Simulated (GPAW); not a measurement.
Computed results, one entry a study.

```
How AlP absorbs and reflects light
1.0
     0.00000    2.72550    2.72550
     2.72550    0.00000    2.72550
     2.72550    2.72550    0.00000
P Al
1 1
Direct
  0.75000 0.75000 0.75000
  0.00000 0.00000 0.00000
# method: DFT, LDA, plane-wave PAW (GPAW data sets), scalar-relativistic, RPA, optical limit (and 2 further levels or steps)
# program: GPAW 26.7.0
# settings of one run: response mesh 11×11×11, line width 0.15 eV, local field cutoff 50 eV, cutoff 500 eV, RPA kernel
# cost: 3 runs, 26 s in all on 1 thread of Arm Neoverse V2, shared host (the runs of this entry)
# notes: The database entry behind the starting cell differs from later determinations by our own check (0.1 to 0.3 % short, probably kX units). Excitons and phonon-assisted transitions are missing; LDA gaps are as a rule too small, which pulls the onset down and ε∞ up. Distinct maxima of Im ε, read by a parabola through the highest points, lie at 4.41 eV (22) and 5.56 eV (14).
# electronic dielectric constant ε∞, mean over x, y and z (by symmetry where fewer were run) (RPA): 8.00
# main peak of Im epsilon, first axis: 4.41 eV
```

```
KF (Carobbiite): optical spectrum from first principles
1.0
     0.00000    2.67185    2.67185
     2.67185    0.00000    2.67185
     2.67185    2.67185    0.00000
K F
1 1
Direct
  0.00000 0.00000 0.00000
  0.50000 0.50000 0.50000
# method: DFT, PBE, plane-wave PAW (GPAW data sets), scalar-relativistic, RPA, optical limit (and 2 further levels or steps)
# program: GPAW 26.7.0
# settings of one run: response mesh 11×11×11, line width 0.15 eV, local field cutoff 50 eV, cutoff 500 eV, RPA kernel
# cost: 3 runs, 52 s in all on 1 thread of Arm Neoverse V2, shared host (the runs of this entry)
# notes: In this version of GPAW the matrix elements of the optical limit are incomplete, which can lower ε − 1 by up to a tenth where first-row anions or d states rule, and shift it by more in d metals. Excitons and phonon-assisted transitions are missing; PBE gaps are as a rule too small, which pulls the onset down and ε∞ up. Distinct maxima of Im ε, read by a parabola through the highest points, lie at 7.90 eV (0.61), 10.45 eV (1.6), 11.80 eV (1.3) and 13.42 eV (1.1).
# electronic dielectric constant ε∞, mean over x, y and z (by symmetry where fewer were run) (RPA): 1.91
# main peak of Im epsilon, first axis: 10.4 eV
```

[Machine, clock and banner lines and Python warnings are left out of the logs.]

[Logs are printed without paths, hosts, clocks, repeated set-up lines and the standing remarks that a program may print on its own settings, such as how far it seeks lower states.]

[Hosts, paths, dates, database ids (printed as entryN), source tags and the programs' standing remarks are cut or masked in the printed files.]
